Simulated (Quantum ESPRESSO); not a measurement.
**Bands by layer and vacuum level of monolayer P, strain -2 %**

Aim: the bands that angle-resolved photoemission would see on monolayer P, strain -2 %, and the vacuum level.

Method: DFT, PBEsol, plane waves, ultrasoft GBRV pseudopotentials, scalar-relativistic, in Quantum ESPRESSO 7.5.

## Step 1: The starting structure

The structure is orthorhombic, space group Cmce (No. 64). Conventional cell: a = 3.316 Å, b = 10.484 Å, c = 4.379 Å, α = 90.00°, β = 90.00°, γ = 90.00°. Nearest to P lie 3 P at 2.22 to 2.24 Å.

## Step 2: The crystal that the slab is cut from

The crystal itself, as given and without relaxation, is the reference for what the surface changes.

scf.in

```
&control
  calculation = 'scf'
  prefix = 'pes'
  outdir = './tmp'
  pseudo_dir = './pp'
  tprnfor = .true.
  tstress = .true.
/
&system
  ibrav = 0
  nat = 4
  ntyp = 1
  ecutwfc = 40.0
  ecutrho = 200.0
  occupations = 'smearing'
  nbnd = 14
  smearing = 'fd'
  degauss = 0.00147
/
&electrons
  conv_thr = 2.4e-08
  mixing_beta = 0.5
  electron_maxstep = 120
/
ATOMIC_SPECIES
P 30.9738 p_pbesol_v1.5.uspp.F.UPF
CELL_PARAMETERS angstrom
 1.658200000 -5.242000000 0.000000000
 1.658200000 5.242000000 0.000000000
 0.000000000 0.000000000 4.379300000
ATOMIC_POSITIONS crystal
P 0.398380000 0.601620000 0.419320000
P 0.101620000 0.898380000 0.919320000
P 0.601620000 0.398380000 0.580680000
P 0.898380000 0.101620000 0.080680000
K_POINTS automatic
8 8 6 0 0 0
```

On the command line:

```bash
> OMP_NUM_THREADS=1 mpirun -n 4 pw.x -nk 4 -in scf.in > scf.out
```

The program printed:

```text
Program PWSCF v.7.5 starts

     This program is part of the open-source Quantum ESPRESSO suite
     for quantum simulation of materials; please cite
         "P. Giannozzi et al., J. Phys.:Condens. Matter 21 395502 (2009);
         "P. Giannozzi et al., J. Phys.:Condens. Matter 29 465901 (2017);
         "P. Giannozzi et al., J. Chem. Phys. 152 154105 (2020);
          URL
     in publications or presentations arising from this work. More details at

     Parallel version (MPI & OpenMP), running on       4 processor cores
     Number of MPI processes:                 4
     Threads/MPI process:                     1

     MPI processes distributed on     1 nodes
     663030 MiB available memory on the printing compute node when the environment starts

     Current dimensions of program PWSCF are:
     Max number of different atomic species (ntypx) = 10
     Max number of k-points (npk) =  40000
     Max angular momentum in pseudopotentials (lmaxx) =  4
     Message from routine setup:
     using ibrav=0 with symmetry is DISCOURAGED, use correct ibrav instead

     K-points division:     npool     =       4
     Subspace diagonalization in iterative solution of the eigenvalue problem:
     a serial algorithm will be used

     G-vector sticks info
     --------------------
     sticks:   dense  smooth     PW     G-vecs:    dense   smooth      PW
     Sum         991     791    277                24535    17587    3535

     Using Slab Decomposition

     bravais-lattice index     =            0
     lattice parameter (alat)  =      10.3897  a.u.
     unit-cell volume          =     513.7658 (a.u.)^3
     number of atoms/cell      =            4
     number of atomic types    =            1
     number of electrons       =        20.00
     number of Kohn-Sham states=           14
     kinetic-energy cutoff     =      40.0000  Ry
     charge density cutoff     =     200.0000  Ry
     scf convergence threshold =      2.4E-08
     mixing beta               =       0.5000
     number of iterations used =            8  plain     mixing
     Exchange-correlation= SLA  PW   PSX  PSC
                           (   1   4  10   8   0   0   0)

     celldm(1)=  10.389746  celldm(2)=   0.000000  celldm(3)=   0.000000
     celldm(4)=   0.000000  celldm(5)=   0.000000  celldm(6)=   0.000000

     crystal axes: (cart. coord. in units of alat)
               a(1) = (   0.301600  -0.953435   0.000000 )
               a(2) = (   0.301600   0.953435   0.000000 )
               a(3) = (   0.000000   0.000000   0.796524 )

     reciprocal axes: (cart. coord. in units 2 pi/alat)
               b(1) = (  1.657827 -0.524420  0.000000 )
               b(2) = (  1.657827  0.524420 -0.000000 )
               b(3) = ( -0.000000  0.000000  1.255456 )

     PseudoPot. # 1 for P  read from file:
     ./pp/p_pbesol_v1.5.uspp.F.UPF
     Pseudo is Ultrasoft + core correction, Zval =  5.0
     Generated by new atomic code, or converted to UPF format
     Using radial grid of  903 points,  6 beta functions with:
                l(1) =   0
                l(2) =   0
                l(3) =   1
                l(4) =   1
                l(5) =   2
                l(6) =   2
     Q(r) pseudized with  8 coefficients,  rinner =    1.300   1.300   1.300
                                                       1.300   1.300

     atomic species   valence    mass     pseudopotential
     P                 5.00    30.97380     P ( 1.00)

      8 Sym. Ops., with inversion, found ( 4 have fractional translation)

   Cartesian axes

     site n.     atom                  positions (alat units)
         1        P      tau(   1) = (   0.3015996   0.1937761   0.3339983  )
         2        P      tau(   2) = (   0.3015996   0.7596586   0.7322600  )
         3        P      tau(   3) = (   0.3015996  -0.1937761   0.4625253  )
         4        P      tau(   4) = (   0.3015996  -0.7596586   0.0642635  )

     number of k points=    84  Fermi-Dirac smearing, width (Ry)=  0.0015
                       cart. coord. in units 2pi/alat
        k(    1) = (   0.0000000   0.0000000   0.0000000), wk =   0.0052083
        k(    2) = (   0.0000000   0.0000000   0.2092426), wk =   0.0104167
        k(    3) = (   0.0000000   0.0000000   0.4184852), wk =   0.0104167
        k(    4) = (   0.0000000   0.0000000  -0.6277278), wk =   0.0052083
        k(    5) = (   0.2072284   0.0655525   0.0000000), wk =   0.0208333
        k(    6) = (   0.2072284   0.0655525   0.2092426), wk =   0.0416667
        k(    7) = (   0.2072284   0.0655525   0.4184852), wk =   0.0416667
        k(    8) = (   0.2072284   0.0655525  -0.6277278), wk =   0.0208333
        k(    9) = (   0.4144567   0.1311049   0.0000000), wk =   0.0208333
        k(   10) = (   0.4144567   0.1311049   0.2092426), wk =   0.0416667
        k(   11) = (   0.4144567   0.1311049   0.4184852), wk =   0.0416667
        k(   12) = (   0.4144567   0.1311049  -0.6277278), wk =   0.0208333
        k(   13) = (   0.6216851   0.1966574   0.0000000), wk =   0.0208333
        k(   14) = (   0.6216851   0.1966574   0.2092426), wk =   0.0416667
        k(   15) = (   0.6216851   0.1966574   0.4184852), wk =   0.0416667
        k(   16) = (   0.6216851   0.1966574  -0.6277278), wk =   0.0208333
[...]
k(   77) = (  -0.0000000  -0.3933148   0.0000000), wk =   0.0104167
        k(   78) = (  -0.0000000  -0.3933148   0.2092426), wk =   0.0208333
        k(   79) = (  -0.0000000  -0.3933148   0.4184852), wk =   0.0208333
        k(   80) = (  -0.0000000  -0.3933148  -0.6277278), wk =   0.0104167
        k(   81) = (  -1.6578269   0.0000000   0.0000000), wk =   0.0052083
        k(   82) = (  -1.6578269   0.0000000   0.2092426), wk =   0.0104167
        k(   83) = (  -1.6578269   0.0000000   0.4184852), wk =   0.0104167
        k(   84) = (  -1.6578269   0.0000000  -0.6277278), wk =   0.0052083

     Dense  grid:    24535 G-vectors     FFT dimensions: (  48,  48,  40)

     Smooth grid:    17587 G-vectors     FFT dimensions: (  48,  48,  36)

     Estimated max dynamical RAM per process >      49.29 MB

     Estimated total dynamical RAM >     179.19 MB

     Initial potential from superposition of free atoms

     starting charge      19.9994, renormalised to      20.0000
     Starting wfcs are   16 randomized atomic wfcs

     total cpu time spent up to now is        1.4 secs

     per-process dynamical memory:    34.2 Mb

     Self-consistent Calculation

     iteration #  1     ecut=    40.00 Ry     beta= 0.50
     Davidson diagonalization with overlap
[...]
k = 0.4145 0.0000 0.2092 (  2198 PWs)   bands (ev):

[...]
k = 0.4145 0.0000 0.4185 (  2189 PWs)   bands (ev):

[...]
k = 0.4145 0.0000-0.6277 (  2182 PWs)   bands (ev):

[...]
k = 0.6217 0.0656 0.0000 (  2197 PWs)   bands (ev):

[...]
k = 0.6217 0.0656-0.6277 (  2190 PWs)   bands (ev):

[...]
k = 0.8289 0.1311 0.2092 (  2194 PWs)   bands (ev):

[...]
k = 0.8289 0.1311 0.4185 (  2196 PWs)   bands (ev):

[...]
k = 0.8289 0.1311-0.6277 (  2200 PWs)   bands (ev):

[...]
k =-0.6217-0.3278 0.0000 (  2194 PWs)   bands (ev):

[...]
k =-0.6217-0.3278 0.2092 (  2184 PWs)   bands (ev):

[...]
k =-0.6217-0.3278 0.4185 (  2189 PWs)   bands (ev):

[...]
k =-0.6217-0.3278-0.6277 (  2196 PWs)   bands (ev):

[...]
k =-0.4145-0.2622 0.0000 (  2199 PWs)   bands (ev):

[...]
k =-0.4145-0.2622 0.2092 (  2194 PWs)   bands (ev):

[...]
k =-0.4145-0.2622 0.4185 (  2199 PWs)   bands (ev):

[...]
k =-0.4145-0.2622-0.6277 (  2188 PWs)   bands (ev):

[...]
k =-0.2072-0.1967 0.0000 (  2201 PWs)   bands (ev):

[...]
k =-0.2072-0.1967 0.2092 (  2209 PWs)   bands (ev):

[...]
k =-0.2072-0.1967 0.4185 (  2199 PWs)   bands (ev):

[...]
k =-0.2072-0.1967-0.6277 (  2200 PWs)   bands (ev):

[...]
k = 0.0000-0.1311 0.0000 (  2206 PWs)   bands (ev):

[...]
k = 0.0000-0.1311 0.2092 (  2215 PWs)   bands (ev):

[...]
k = 0.0000-0.1311 0.4185 (  2201 PWs)   bands (ev):

[...]
k = 0.0000-0.1311-0.6277 (  2192 PWs)   bands (ev):

[...]
k = 0.8289 0.0000 0.0000 (  2174 PWs)   bands (ev):

[...]
k = 0.8289 0.0000 0.2092 (  2190 PWs)   bands (ev):

[...]
k = 0.8289 0.0000 0.4185 (  2195 PWs)   bands (ev):

[...]
k = 0.8289 0.0000-0.6277 (  2202 PWs)   bands (ev):

[...]
k = 1.0361 0.0656 0.0000 (  2179 PWs)   bands (ev):

[...]
k = 1.0361 0.0656 0.2092 (  2181 PWs)   bands (ev):

[...]
k = 1.0361 0.0656 0.4185 (  2191 PWs)   bands (ev):

[...]
k = 1.0361 0.0656-0.6277 (  2206 PWs)   bands (ev):

[...]
k =-0.4145-0.3933 0.0000 (  2191 PWs)   bands (ev):

[...]
k =-0.4145-0.3933 0.2092 (  2186 PWs)   bands (ev):

[...]
k =-0.4145-0.3933 0.4185 (  2191 PWs)   bands (ev):

[...]
k =-0.4145-0.3933-0.6277 (  2182 PWs)   bands (ev):

[...]
k =-0.2072-0.3278 0.0000 (  2196 PWs)   bands (ev):

[...]
k =-0.2072-0.3278 0.2092 (  2205 PWs)   bands (ev):

[...]
k =-0.2072-0.3278 0.4185 (  2193 PWs)   bands (ev):

[...]
k =-0.2072-0.3278-0.6277 (  2192 PWs)   bands (ev):

[...]
k = 0.0000-0.2622 0.0000 (  2208 PWs)   bands (ev):

[...]
k = 0.0000-0.2622 0.2092 (  2195 PWs)   bands (ev):

[...]
k = 0.0000-0.2622 0.4185 (  2194 PWs)   bands (ev):

[...]
k = 0.0000-0.2622-0.6277 (  2200 PWs)   bands (ev):

[...]
k = 1.2434-0.0000 0.0000 (  2192 PWs)   bands (ev):

[...]
k = 1.2434-0.0000 0.2092 (  2192 PWs)   bands (ev):

[...]
k = 1.2434-0.0000 0.4185 (  2193 PWs)   bands (ev):

[...]
k = 1.2434-0.0000-0.6277 (  2184 PWs)   bands (ev):

[...]
k =-0.2072-0.4589 0.0000 (  2194 PWs)   bands (ev):

[...]
k =-0.2072-0.4589 0.2092 (  2193 PWs)   bands (ev):

[...]
k =-0.2072-0.4589 0.4185 (  2185 PWs)   bands (ev):

[...]
k =-0.2072-0.4589-0.6277 (  2190 PWs)   bands (ev):

[...]
k =-0.0000-0.3933 0.0000 (  2204 PWs)   bands (ev):

    -8.1272  -5.7528  -1.8980   1.2755   2.1614   2.2047   3.3361   5.2528
[...]
k =-0.0000-0.3933 0.2092 (  2202 PWs)   bands (ev):

    -7.9738  -5.8434  -2.2321   0.4010   2.4037   3.2750   3.4631   5.1535
[...]
k =-0.0000-0.3933 0.4185 (  2188 PWs)   bands (ev):

    -7.5340  -6.2287  -2.4383  -0.9337   3.5236   3.8209   4.4487   4.8300
[...]
k =-0.0000-0.3933-0.6277 (  2190 PWs)   bands (ev):

    -6.8870  -6.8870  -1.9598  -1.9598   4.3284   4.3284   4.5182   4.5182
     6.0270   6.0270   8.9390   8.9390  10.3819  10.3845

          k =-1.6578 0.0000 0.0000 (  2202 PWs)   bands (ev):

    -8.0876  -5.8385  -1.8772   1.6320   1.8073   2.1046   3.3128   5.2952
     5.9374   7.4455   7.8478   8.1330   9.7276  10.3440

          k =-1.6578 0.0000 0.2092 (  2192 PWs)   bands (ev):

    -7.9357  -5.9095  -2.2395   0.3375   2.5748   3.1798   3.4411   5.1863
     6.4204   6.9346   8.0836   8.4887   9.3304  10.1782

          k =-1.6578 0.0000 0.4185 (  2200 PWs)   bands (ev):

    -7.5017  -6.2472  -2.5015  -1.0391   3.8033   4.1101   4.1302   4.8412
     6.0739   6.9552   8.3992   8.7969   9.4132  10.0929

          k =-1.6578 0.0000-0.6277 (  2184 PWs)   bands (ev):

    -6.8699  -6.8699  -2.0594  -2.0594   4.3210   4.3210   4.9592   4.9592
     5.9019   5.9019   8.8739   8.8739  10.0718  10.0718

     the Fermi energy is     7.5989 ev

!    total energy              =     -61.91243579 Ry
     estimated scf accuracy    <          4.9E-09 Ry
     smearing contrib. (-TS)   =      -0.00002215 Ry
     internal energy E=F+TS    =     -61.91241365 Ry

     The total energy is F=E-TS. E is the sum of the following terms:
     one-electron contribution =       8.53835085 Ry
     hartree contribution      =       5.51579076 Ry
     xc contribution           =     -23.45156331 Ry
     ewald contribution        =     -52.51499194 Ry

     convergence has been achieved in   8 iterations

     Forces acting on atoms (cartesian axes, Ry/au):

     atom    1 type  1   force =    -0.00000000    0.00272922    0.00221735
     atom    2 type  1   force =     0.00000000   -0.00272922    0.00221735
     atom    3 type  1   force =    -0.00000000   -0.00272922   -0.00221735
     atom    4 type  1   force =     0.00000000    0.00272922   -0.00221735

     Total force =     0.007033     Total SCF correction =     0.000111

     Computing stress (Cartesian axis) and pressure

          total   stress  (Ry/bohr**3)                   (kbar)     P=       -8.69
  -0.00010207  -0.00000000   0.00000000          -15.01       -0.00        0.00
  -0.00000000  -0.00000378   0.00000000           -0.00       -0.56        0.00
   0.00000000   0.00000000  -0.00007132            0.00        0.00      -10.49

     XML data file, charge density, pseudopotentials, collected wavefunctions

     Called by init_run:

     Called by electrons:

     Called by c_bands:

     Called by *egterg:

     Called by h_psi:
                                        0.00s GPU  (     927 calls)

     General routines

     Parallel routines

=------------------------------------------------------------------------------=
   JOB DONE.
=------------------------------------------------------------------------------=
```

The job ended after 12 s (4 MPI ranks of AMD EPYC 9R14 (Zen 4), shared host).

Numbers from this step:

- free energy: -842.3616 eV
- Fermi energy: 7.599 eV
- pressure: -0.869 GPa
- gap on the k-mesh: 0.05764 eV

The run ends at a pressure of -0.87 GPa, with forces up to 0.090 eV/Å.

(Part 1 of 6 ends here.)

[Logs are printed without paths, hosts, clocks, repeated set-up lines and the standing remarks that a program may print on its own settings, such as how far it seeks lower states.]

[Hosts, paths, dates, database ids (printed as entryN), source tags and the programs' standing remarks are cut or masked in the printed files.]

[Maps of the electrostatic potential energy from the unnamed code leave out the sawtooth potential of an applied field or a dipole correction, so their vacuum need not be flat; work functions include it.]
